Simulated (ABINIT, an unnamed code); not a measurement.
# Li2O (Fm-3m): one GW calculation in two programs, part 2 of 2

At matched settings, how closely do two programs agree for Li2O (Fm-3m)?

ABINIT 10.8.3.22 (patched build) and the unnamed code; LDA and many-body steps on it, plane waves. Known limits of the many-body steps: not at the basis limit; coarse k mesh.

So far. Step 3 (Screening, 4×4×4 mesh, 35 bands, screening to 141.5 eV): Local fields lower ε∞ by 8 %. On a Γ-centred mesh this coarse the value itself is usually too large, while a short band sum pulls it down. Step 4 (ABINIT, norm-conserving, Godby-Needs plasmon pole): The gap on the mesh goes from 4.84 eV to 7.26 eV, a correction of +2.42 eV.

## (6) ABINIT, norm-conserving, contour deformation

This step: G0W0 on LDA, plane waves, norm-conserving pseudopotentials.

run.abi reads:

```
acell 3*1.0 Angstrom
rprim 
  -0.000000000000 2.305000000000 2.305000000000
  2.305000000000 0.000000000000 2.305000000000
  2.305000000000 2.305000000000 -0.000000000000
ntypat 2
znucl 3 8
natom 3
typat 1 1 2
xred 
  0.250000000000 0.250000000000 0.250000000000
  0.750000000000 0.750000000000 0.750000000000
  0.000000000000 0.000000000000 0.000000000000
pp_dirpath "pseudos"
pseudos "Li.upf, O.upf"
ecut 36
ngkpt 4 4 4
nshiftk 1
shiftk 0 0 0
kptopt 1
chksymbreak 0
istwfk *1
occopt 1
irdwfk 1
optdriver 4
nband 35
gwcalctyp 2
ecutsigx 36
symsigma 1
nkptgw 2
kptgw 
  0.0000000000 0.0000000000 0.0000000000
  0.5000000000 0.5000000000 0.0000000000
bdgw 
  4 10
  5 9
ecuteps 5.2
irdscr 1
indata_prefix "in"
outdata_prefix "out"
tmpdata_prefix "tmp"
```

Launch:

```sh
$ abinit run.abi > log
```

Numbers of over 12 decimals in the logs are rounded to 6 here.

The program printed:

```text
.Version 10.8.3.22 of ABINIT. v10.8.2 released Aug 2026.

 Symmetries : space group Fm -3 m (#225); Bravais cF (face-center cubic)
[... echo of the input left out ...]
== DATASET  1 ==================================================================
-   mpi_nproc: 1, omp_nthreads: -1 (-1 if OMP is not activated)

--- !DatasetInfo
iteration_state: {dtset: 1, }
dimensions: {natom: 3, nkpt: 8, mband: 35, nsppol: 1, nspinor: 1, nspden: 1, mpw: 1724, }
cutoff_energies: {ecut:  36.0, pawecutdg:  -1.0, }
electrons: {nelect:   1.20000000E+01, charge:   0.00000000E+00, occopt:   1.00000000E+00, tsmear:   1.00000000E-02, }

 SIGMA: Calculation of the GW corrections

 Based on a program developped by R.W. Godby, V. Olevano, G. Onida, and L. Reining.
 Incorporated in ABINIT by V. Olevano, G.-M. Rignanese, and M. Torrent.
.Using double precision arithmetic ; gwpc =  8

[... cell and pseudopotentials left out ...]
--------------------------------------------------------------------------------

 ==== K-mesh for the wavefunctions ====
 Number of points in the irreducible wedge :     8
[... list of points left out ...]
 Together with 48 symmetry operations and time-reversal symmetry
 yields    64 points in the full Brillouin Zone.

 ==== Q-mesh for screening function ====
 Number of points in the irreducible wedge :     8
[... list of points left out ...]
 Together with 48 symmetry operations and time-reversal symmetry
 yields    64 points in the full Brillouin Zone.

 vcoul_init : cutoff-mode = AUXILIARY_FUNCTION
 q-points for optical limit:   1
     1)      0.000010    0.000020    0.000030
 setmesh: FFT mesh size selected  =    36x   36x   36
          total number of points  =        46656

 Number of electrons calculated from density =   12.0000; Expected =   12.0000
[...]
number of omega for Sigma on real axis              0
 max omega for Sigma on real axis  [eV]           0.00
 zcut for avoiding poles [eV]                     0.10

 EPSILON^-1 parameters (SCR file):
 dimension of the eps^-1 matrix on file             89
 dimension of the eps^-1 matrix used                89
 number of plane-waves for wavefunctions          1687
 number of bands                                    35
 number of q-points in IBZ                           8
 number of frequencies                              24
 number of real frequencies                         16
 number of imag frequencies                          8

 matrix elements of self-energy operator (all in [eV])

 Perturbative Calculation

--- !SelfEnergy_ee
iteration_state: {dtset: 1, }
kpoint     : [   0.000,    0.000,    0.000, ]
spin       : 1
KS_gap     :    5.307
QP_gap     :    7.701
Delta_QP_KS:    2.394
data: !SigmaeeData |
     Band     E0 <VxcDFT>   SigX SigC(E0)      Z dSigC/dE  Sig(E)    E-E0       E
        4   0.575 -19.074 -24.686   4.215   0.769  -0.300 -20.148  -1.075  -0.499
        4   0.000   0.000   0.000   0.000   0.000   0.000   0.000   0.000   0.000
        5   0.575 -19.074 -24.686   4.215   0.769  -0.300 -20.148  -1.075  -0.499
[...]
--- !SelfEnergy_ee
iteration_state: {dtset: 1, }
kpoint     : [   0.500,    0.500,    0.000, ]
spin       : 1
KS_gap     :    6.272
QP_gap     :    8.829
Delta_QP_KS:    2.557
data: !SigmaeeData |
     Band     E0 <VxcDFT>   SigX SigC(E0)      Z dSigC/dE  Sig(E)    E-E0       E
[...]
9  13.891 -12.976  -5.959  -4.325   0.775  -0.291 -10.890   2.085  15.977
        9   0.000   0.000   0.000  -0.101   0.000   0.000  -0.078  -0.078  -0.078

== END DATASET(S) ==============================================================
================================================================================

 -outvars: echo values of variables after computation  --------
           etotal      0.0000000000E+00
            nband          35
             nkpt           8
          spgroup         225
 [... the other variables as echoed above ...]

 Calculation completed.
```

Numbers from this step:

```
G0W0 gap on the points computed              : 7.256 eV
starting gap on the mesh                     : 4.840 eV
k of the valence top                         : 0, 0, 0
k of the conduction bottom                   : 0.5, 0.5, 0
Z at the valence top                         : 0.769
Z at the conduction bottom                   : 0.846
least direct G0W0 gap on the computed points : 7.701 eV
```

Against G0W0 in ABINIT (4×4×4 mesh, 35 bands, screening to 141.5 eV, Godby-Needs plasmon pole), the gap moves by −0.002 eV.

## (7) the unnamed code, norm-conserving, Godby-Needs plasmon pole

This step: unnamed code; G0W0 on LDA, plane waves, norm-conserving pseudopotentials.

Now the one-shot GW correction: screening in the RPA, then the self-energy of the levels asked for.

input.yaml reads:

```yaml
crystal:
  lattice:
    - [0.0, 2.305, 2.305]
    - [2.305, 0.0, 2.305]
    - [2.305, 2.305, 0.0]
  atoms:
    - { symbol: Li, position: [0.25, 0.25, 0.25] }
    - { symbol: Li, position: [0.75, 0.75, 0.75] }
    - { symbol: O, position: [0.0, 0.0, 0.0] }
kpoints:
  mp_grid: { grid: [4, 4, 4] }
hamiltonian:
  xc: lda
  pseudopotentials: { kind: nc, accuracy: standard }
scf:
  occupations: { method: fixed }
gw:
  n_empty_bands: 29
  ecut_chi: 141.5
  qp_bands: [v2, c2]
  qp_kpoints: [[0.0, 0.0, 0.0], [0.5, 0.5, 0.0]]
  screening: { model: godby_needs }
  pair_densities: pseudo
  plasmon_pole_fit_frequency: 25.9912
basis:
  ecutwfc: 979.61
```

Launch:

```sh
$ dft run input.yaml --threads 1 --pin off --max-ram 1382MiB --backend cpu --events-out ev --progress --plain --runs-dir out
```

The program printed:

```text
Warning: basis.ecutwfc = 979.61 eV is below the records' recommended 1142.878222 eV, and the density's cutoff is lower with it unless basis.ecutrho_ratio is high enough to keep the records' density cutoff: compare with a run at a higher cutoff
Engine: dft, aarch64-unknown-linux-gnu
Pseudopotentials: kind: nc
Pseudopotential: Li, nc, valence charge 3, recommended cutoff 1006.821291 eV (normal), Li.nc.paw (PseudoDojo's, or run here from an input of PseudoDojo's; its table is named by hamiltonian.pseudopotentials.accuracy)
Pseudopotential: O, nc, valence charge 6, recommended cutoff 1142.878222 eV (normal), O.nc.paw (PseudoDojo's, or run here from an input of PseudoDojo's; its table is named by hamiltonian.pseudopotentials.accuracy)
Functional definition: SPW92
  exchange = slater_x
  correlation = pw_c
Crystal: 3 atoms, lattice volume = 24.493 Å³
Basis set: ecut = 979.61 eV, 1687 PW (Γ)
Bands: 10, of which v1, the nominal top of the filled ones, is band 6 counted from 1 (5 counted from 0)
Symmetry: 48 space group operations
Space group: Fm-3m (ITA 225), of the structure as read, at distance tolerance 2.9e-5 Å
k-points: 8 of 64
Non-local potential: Li, projectors of the file, l = 0: 2, l = 1: 2
Non-local potential: O, projectors of the file, l = 0: 2, l = 1: 2, l = 2: 1
Initial density: superposition of atomic densities (chi_scale 0.1, normalization cell, long waves kept (reshape's long-wave potential 0.00 eV rms))
Initial wavefunctions: pseudopotential atomic-orbital guess
Functional: x = slater, c = lda
SCF iter   1: F=—  HF=-840.322754 eV  |F-HF|=—  |Δ(HF+E_count)|=         —  Δρ=5.68e-2  dr2=4.49e-1  ethr=3.10e-3  ⟨swp⟩=3.9  Hψ=447  notcnv=0
preconditioner: auto → none  [insulator: Δε(μ)=5.095 eV  Ē_g=15.792 eV  n_scr=8 (ndim 8)  ℏωp=21.2 eV  f_vac=0.000  ε∞_Penn≈2.8]
SCF iter   2: F=—  HF=-840.181828 eV  |F-HF|=—  |Δ(HF+E_count)|=   1.41e-1  Δρ=2.66e-2  dr2=9.13e-2  ethr=3.10e-3  ⟨swp⟩=1.5  Hψ=148  notcnv=0  defer=6
SCF iter   3: F=—  HF=-840.170001 eV  |F-HF|=—  |Δ(HF+E_count)|=   1.18e-2  Δρ=1.71e-2  dr2=6.01e-2  ethr=7.61e-4  ⟨swp⟩=2.4  Hψ=136  notcnv=0  defer=12
SCF iter   4: F=—  HF=-840.154933 eV  |F-HF|=—  |Δ(HF+E_count)|=   1.51e-2  Δρ=2.35e-3  dr2=2.65e-4  ethr=5.01e-4  ⟨swp⟩=2.2  Hψ=121  notcnv=0  defer=7
SCF iter   5: F=—  HF=-840.154857 eV  |F-HF|=—  |Δ(HF+E_count)|=   7.63e-5  Δρ=3.40e-4  dr2=3.03e-5  ethr=2.21e-6  ⟨swp⟩=2.2  Hψ=127  notcnv=0  defer=13
SCF iter   6: F=—  HF=-840.154849 eV  |F-HF|=—  |Δ(HF+E_count)|=   7.87e-6  Δρ=8.87e-5  dr2=7.05e-7  ethr=2.53e-7  ⟨swp⟩=1.6  Hψ=92  notcnv=0  defer=3
SCF iter   7: F=-840.154848 eV  HF=-840.154848 eV  |F-HF|=2.86e-9  |Δ(HF+E_count)|=   2.41e-7  Δρ=5.38e-6  dr2=3.94e-9  ethr=8.33e-10  ⟨swp⟩=5.0  Hψ=321  notcnv=0
SCF 1 converged in 7 iterations: F = -840.154848 eV  dr2 = 3.94e-9
NSCF: frozen V_eff on 8 k-points
G₀W₀ screening: q 1/8
[... further progress lines ...]
NSCF: frozen V_eff on 1 k-points
SCF converged after 7 iterations
Free energy (F): -840.154848 eV
Harris-Foulkes:  -840.154848 eV  (|F-HF|=2.86e-9)
Internal energy: -840.154848 eV  (E = F + TS)
E sigma→0 (E₀):  -840.154848 eV
Fermi energy:    2.473557 eV
--- Per-component energies (eV) ---
  E_band       = -174.122940
  E_kinetic    = 585.048126
  E_local      = -598.927114  (includes V_loc(G=0)·N_el)
  E_nonlocal   = -317.985322
  E_hartree    = 200.959777
  E_xc         = -201.768805
  E_vxc        = -244.179354  (∫ρ·V_xc dr)
  E_ewald      = -507.481511
  E_smearing   = -0.000000  (= −TS)
  E_closure    = 0.000000  (closes the sum)
  Σ components = -840.154848   (vs F -840.154848, Δ=0.00e0)
--- Band table (eV; the first three rows and the last of 8) ---
  k-point 0: bands = ["-39.3810", "-39.0057", "-12.5934", "2.4736", "2.4736", "2.4736", "7.7770", "14.1285", "14.1285", "14.1285"]
  k-point 1: bands = ["-39.3181", "-39.0534", "-12.4919", "0.9015", "2.2280", "2.2280", "9.1451", "14.0090", "14.6271", "14.6271"]
  k-point 2: bands = ["-39.1788", "-39.1774", "-12.3776", "-0.3368", "2.0107", "2.0107", "11.5943", "12.2269", "14.3104", "14.3104"]
  k-point 7: bands = ["-39.1722", "-39.1722", "-12.3238", "0.5835", "0.9657", "0.9657", "9.5366", "12.7251", "16.4376", "16.4376"]
--- G₀W₀: ω_p = 25.9912 eV, 64 q-points, 29 empty bands' worth ---
  eigenvalues of the whole cell's RPA ε∞ on this k-mesh (on a slab, of 1 + 4πα/V) = 2.8342, 2.8342, 2.8342; static W/v taken at q = 0 is 0.352830
  GN-PPA: 191552/556101 pairs with Re ω̃² < 0 across q-mesh
    ik  band        ε_KS         Σx   Σc(E_QP)       V_xc       Z   E_QP_lin       E_QP  E_QP is
     0     5      2.4736   -24.8282     4.6106   -19.0719  0.7886     1.3189     1.3278  root
     0     6      2.4736   -24.8282     4.6106   -19.0719  0.7886     1.3189     1.3278  root
     0     7      7.7770    -6.0814    -3.5837   -10.9649  0.8450     9.0856     9.0769  root
     0     8     14.1285    -3.5335    -4.1966    -9.7811  0.8559    16.2044    16.1795  root
     6     5      1.0409   -23.0068     4.5683   -17.0982  0.7907    -0.3151    -0.2995  root
     6     6      1.0409   -23.0068     4.5683   -17.0982  0.7907    -0.3151    -0.2995  root
     6     7      7.3103    -3.8769    -3.5391    -8.7124  0.8571     8.6150     8.6067  root
     6     8     15.7869    -5.9622    -4.8156   -12.9772  0.8022    18.0036    17.9863  root
```

Elapsed: 2.5 s, on 1 thread; peak memory 0.25 GiB.

The column dr2 measures how far the density is from self-consistency, as an energy; F and HF (Harris–Foulkes) agree once it is small.

Numbers from this step:

| Quantity | Value |
| --- | --- |
| G0W0 gap on the points computed | 7.279 eV |
| starting gap on the mesh | 4.837 eV |
| Z at the valence top | 0.7886 |
| Z at the conduction bottom | 0.8571 |
| k of the valence top | 0, 0, 0 |
| k of the conduction bottom | 0, -0.5, -0.5 |
| gap by the linearised equation | 7.296 eV |

Against G0W0 in ABINIT (4×4×4 mesh, 35 bands, screening to 141.5 eV, Godby-Needs plasmon pole), the gap moves by +0.021 eV.

## (8) the unnamed code, PAW, contour deformation

This step: G0W0 on LDA, plane waves, PAW.

input.yaml, the sections that differ from step 7:

```yaml
hamiltonian:
  xc: lda
gw:
  n_empty_bands: 29
  ecut_chi: 141.5
  qp_bands: [v2, c2]
  qp_kpoints: [[0.0, 0.0, 0.0], [0.5, 0.5, 0.0]]
  screening: { model: contour_deformation }
# crystal, kpoints, scf: as in step 7
# basis: removed
```

The program printed:

```text
[...]
Crystal: 3 atoms, lattice volume = 24.493 Å³
Basis set: ecut = 420 eV, 531 PW (Γ)
Bands: 10, of which v1, the nominal top of the filled ones, is band 6 counted from 1 (5 counted from 0)
Symmetry: 48 space group operations
[...]
k-points: 8 of 64
[...]
SCF iter   1: F=—  HF=-961.905339 eV  |F-HF|=—  |Δ(HF+E_count)|=         —  Δρ=1.58e-2  dr2=5.32e-2  ethr=1.77e-3  ⟨swp⟩=3.9  Hψ=393  notcnv=0  defer=9
[...]
SCF iter   6: F=-961.881320 eV  HF=-961.881320 eV  |F-HF|=8.90e-10  |Δ(HF+E_count)|=   2.12e-7  Δρ=3.28e-6  dr2=9.54e-10  ethr=8.33e-10  ⟨swp⟩=3.2  Hψ=288  notcnv=0
SCF 1 converged in 6 iterations: F = -961.881320 eV  dr2 = 9.54e-10
[...]
NSCF: frozen V_eff on 8 k-points
G₀W₀ screening: q 1/8
[... further progress lines ...]
[...]
SCF converged after 6 iterations
Free energy (F): -961.881320 eV
[...]
Internal energy: -961.881320 eV  (E = F + TS)
E sigma→0 (E₀):  -961.881320 eV
Fermi energy:    2.598471 eV
[...]
--- Band table (eV; the first three rows and the last of 8) ---
[...]
--- G₀W₀: contour deformation, 5 samples at zero and on the imaginary axis and 2 off it, 64 q-points, 29 empty bands' worth ---
[...]
0     5      2.5985   -25.5772     4.5343   -20.1271  0.7687     1.6721     1.6827  root
     0     6      2.5985   -25.5772     4.5343   -20.1271  0.7687     1.6721     1.6827  root
     0     7      7.8843    -6.8942    -3.5913   -11.7657  0.8314     9.1801     9.1645  root
     0     8     14.2342    -3.4691    -4.2532    -9.7305  0.8396    16.2918    16.2423  root
     6     5      1.1629   -23.5544     4.5573   -17.8845  0.7625     0.0313     0.0504  root
     6     6      1.1629   -23.5544     4.5573   -17.8845  0.7625     0.0313     0.0504  root
     6     7      7.4179    -4.0084    -3.5475    -8.8732  0.8446     8.7505     8.7352  root
     6     8     15.9048    -6.4167    -4.9749   -13.5865  0.7564    18.0141    18.0998  root
```

It took 1.4 s on 1 thread; peak memory 0.24 GiB.

This step gave:

```
G0W0 gap on the points computed : 7.052 eV
starting gap on the mesh        : 4.819 eV
Z at the valence top            : 0.7687
Z at the conduction bottom      : 0.8446
k of the valence top            : 0, 0, 0
k of the conduction bottom      : 0, -0.5, -0.5
gap by the linearised equation  : 7.078 eV
```

Against G0W0 in ABINIT (4×4×4 mesh, 35 bands, screening to 141.5 eV, contour deformation), the gap moves by −0.204 eV.

## (9) the unnamed code, norm-conserving, contour deformation

This step: G0W0 on LDA, plane waves, norm-conserving pseudopotentials.

Edit input.yaml of step 8 so:

```diff
@@ -13,2 +13,3 @@
   xc: lda
+  pseudopotentials: { kind: nc, accuracy: standard }
 scf:
@@ -21 +22,4 @@
   screening: { model: contour_deformation }
+  pair_densities: pseudo
+basis:
+  ecutwfc: 979.61
```

The program printed:

```text
[...]
Crystal: 3 atoms, lattice volume = 24.493 Å³
Basis set: ecut = 979.61 eV, 1687 PW (Γ)
Bands: 10, of which v1, the nominal top of the filled ones, is band 6 counted from 1 (5 counted from 0)
Symmetry: 48 space group operations
[...]
k-points: 8 of 64
[...]
0     7      7.7770    -6.0814    -3.5999   -10.9649  0.8314     9.0762     9.0606  root
     0     8     14.1285    -3.5335    -4.2444    -9.7811  0.8402    16.1806    16.1316  root
     6     5      1.0409   -23.0068     4.6231   -17.0982  0.7634    -0.2706    -0.2447  root
     6     6      1.0409   -23.0068     4.6231   -17.0982  0.7634    -0.2706    -0.2447  root
     6     7      7.3103    -3.8769    -3.5426    -8.7124  0.8449     8.6178     8.6032  root
     6     8     15.7869    -5.9622    -4.9230   -12.9772  0.7585    17.7986    17.8789  root
[key lines of the parts left out:]
SCF converged after 7 iterations
Free energy (F): -840.154848 eV
Fermi energy:    2.473557 eV
```

Run time: 2.6 s. Hardware: 1 thread; peak memory 0.23 GiB.

Numbers from this step:

* G0W0 gap on the points computed: 7.271 eV
* starting gap on the mesh: 4.837 eV
* k of the valence top: 0, 0, 0
* k of the conduction bottom: 0, -0.5, -0.5
* gap by the linearised equation: 7.303 eV

Against G0W0 in ABINIT (4×4×4 mesh, 35 bands, screening to 141.5 eV, contour deformation), the gap moves by +0.015 eV.

## (10) The runs together

Times are wall times on the hardware named with each run, good to a factor of about two. A run's time includes the screening step that it read.

| run | mesh | bands | screening cutoff (eV) | DFT gap (eV) | gap on the mesh (eV) | direct (eV) | ε∞ used | time |
| --- | --- | --- | --- | --- | --- | --- | --- | --- |
| ABINIT, norm-conserving, Godby-Needs plasmon pole | 4×4×4 | 35 | 141.5 | 4.840 | 7.258 | 7.714 | 2.83 | - |
| ABINIT, norm-conserving, contour deformation | 4×4×4 | 35 | 141.5 | 4.840 | 7.256 | 7.701 | 2.84 | - |
| unnamed code, norm-conserving, Godby-Needs plasmon pole | 4×4×4 | 35 | 141.5 | 4.837 | 7.279 | - | 2.83 | 2.5 s |
| unnamed code, PAW, contour deformation | 4×4×4 | 35 | 141.5 | 4.819 | 7.052 | - | 2.84 | 1.4 s |
| unnamed code, norm-conserving, contour deformation | 4×4×4 | 35 | 141.5 | 4.837 | 7.271 | - | 2.83 | 2.6 s |

## (11) Outcome

```json
{
  "ABINIT, norm-conserving, Godby-Needs plasmon pole": "7.258 eV",
  "ABINIT, norm-conserving, contour deformation": "7.256 eV",
  "unnamed code, norm-conserving, Godby-Needs plasmon pole": "7.279 eV",
  "unnamed code, PAW, contour deformation": "7.052 eV",
  "unnamed code, norm-conserving, contour deformation": "7.271 eV",
  "known limits": "not at the basis limit; coarse k mesh"
}
```

unnamed code, norm-conserving, Godby-Needs plasmon pole lies +0.021 eV from ABINIT, norm-conserving, Godby-Needs plasmon pole; the starts differ by −0.004 eV and the shifts by +0.024 eV. The unnamed code solves the quasiparticle equation for its root while ABINIT linearises it; linearised, the unnamed code gives 7.296 eV, +0.038 eV from ABINIT. The unnamed code, PAW, contour deformation lies −0.204 eV from ABINIT, norm-conserving, contour deformation; the starts differ by −0.021 eV and the shifts by −0.183 eV. The unnamed code solves the quasiparticle equation for its root while ABINIT linearises it; linearised, the unnamed code gives 7.078 eV, −0.178 eV from ABINIT. The unnamed code, norm-conserving, contour deformation lies +0.015 eV from ABINIT, norm-conserving, contour deformation; the starts differ by −0.004 eV and the shifts by +0.019 eV. The unnamed code solves the quasiparticle equation for its root while ABINIT linearises it; linearised, the unnamed code gives 7.303 eV, +0.047 eV from ABINIT. Rows with PAW differ in potentials and in the treatment of core-valence exchange; only pairs with norm-conserving files and the same frequency model test the programs themselves. The unnamed code builds its density on the GW mesh itself and its time holds the whole chain; ABINIT read a density from a denser mesh. Bands and cutoff are finite, so the gap is not at the basis limit. The miss can reach some tenths of an eV and take either sign; the mesh is an error of its own. In the G0W0 runs levels were corrected at 2 k points alone, so a gap called «on the mesh» is the least over those, and an edge elsewhere would be missed. The 4×4×4 mesh is coarse for this cell (its supercell is 13 Å along the shortest edge). The RPA ε∞ on it, from the LDA start, is 2.83; such meshes misread the long-range screening, most where the gap is narrow.

[Paths, hosts, dates, memory and timing lines, banners, echoed tables and standing remarks are left out of the program output.]

[Logs are printed without paths, hosts, clocks, repeated set-up lines and the standing remarks that a program may print on its own settings, such as how far it seeks lower states.]

[Runs of the session that timed out or met a known fault of the program may be left out.]

[Hosts, paths, dates, database ids (printed as entryN), source tags and the programs' standing remarks are cut or masked in the printed files.]

[G0W0 gaps are taken among the corrected bands and points alone; a level outside them can change the order at an edge.]

[Where the unnamed code stands beside ABINIT at settings called matched, ABINIT's density can come from a denser mesh and the files from another edition; pairs whose starting gaps differed by over 0.03 eV were left out, so agreement reads better than it is.]
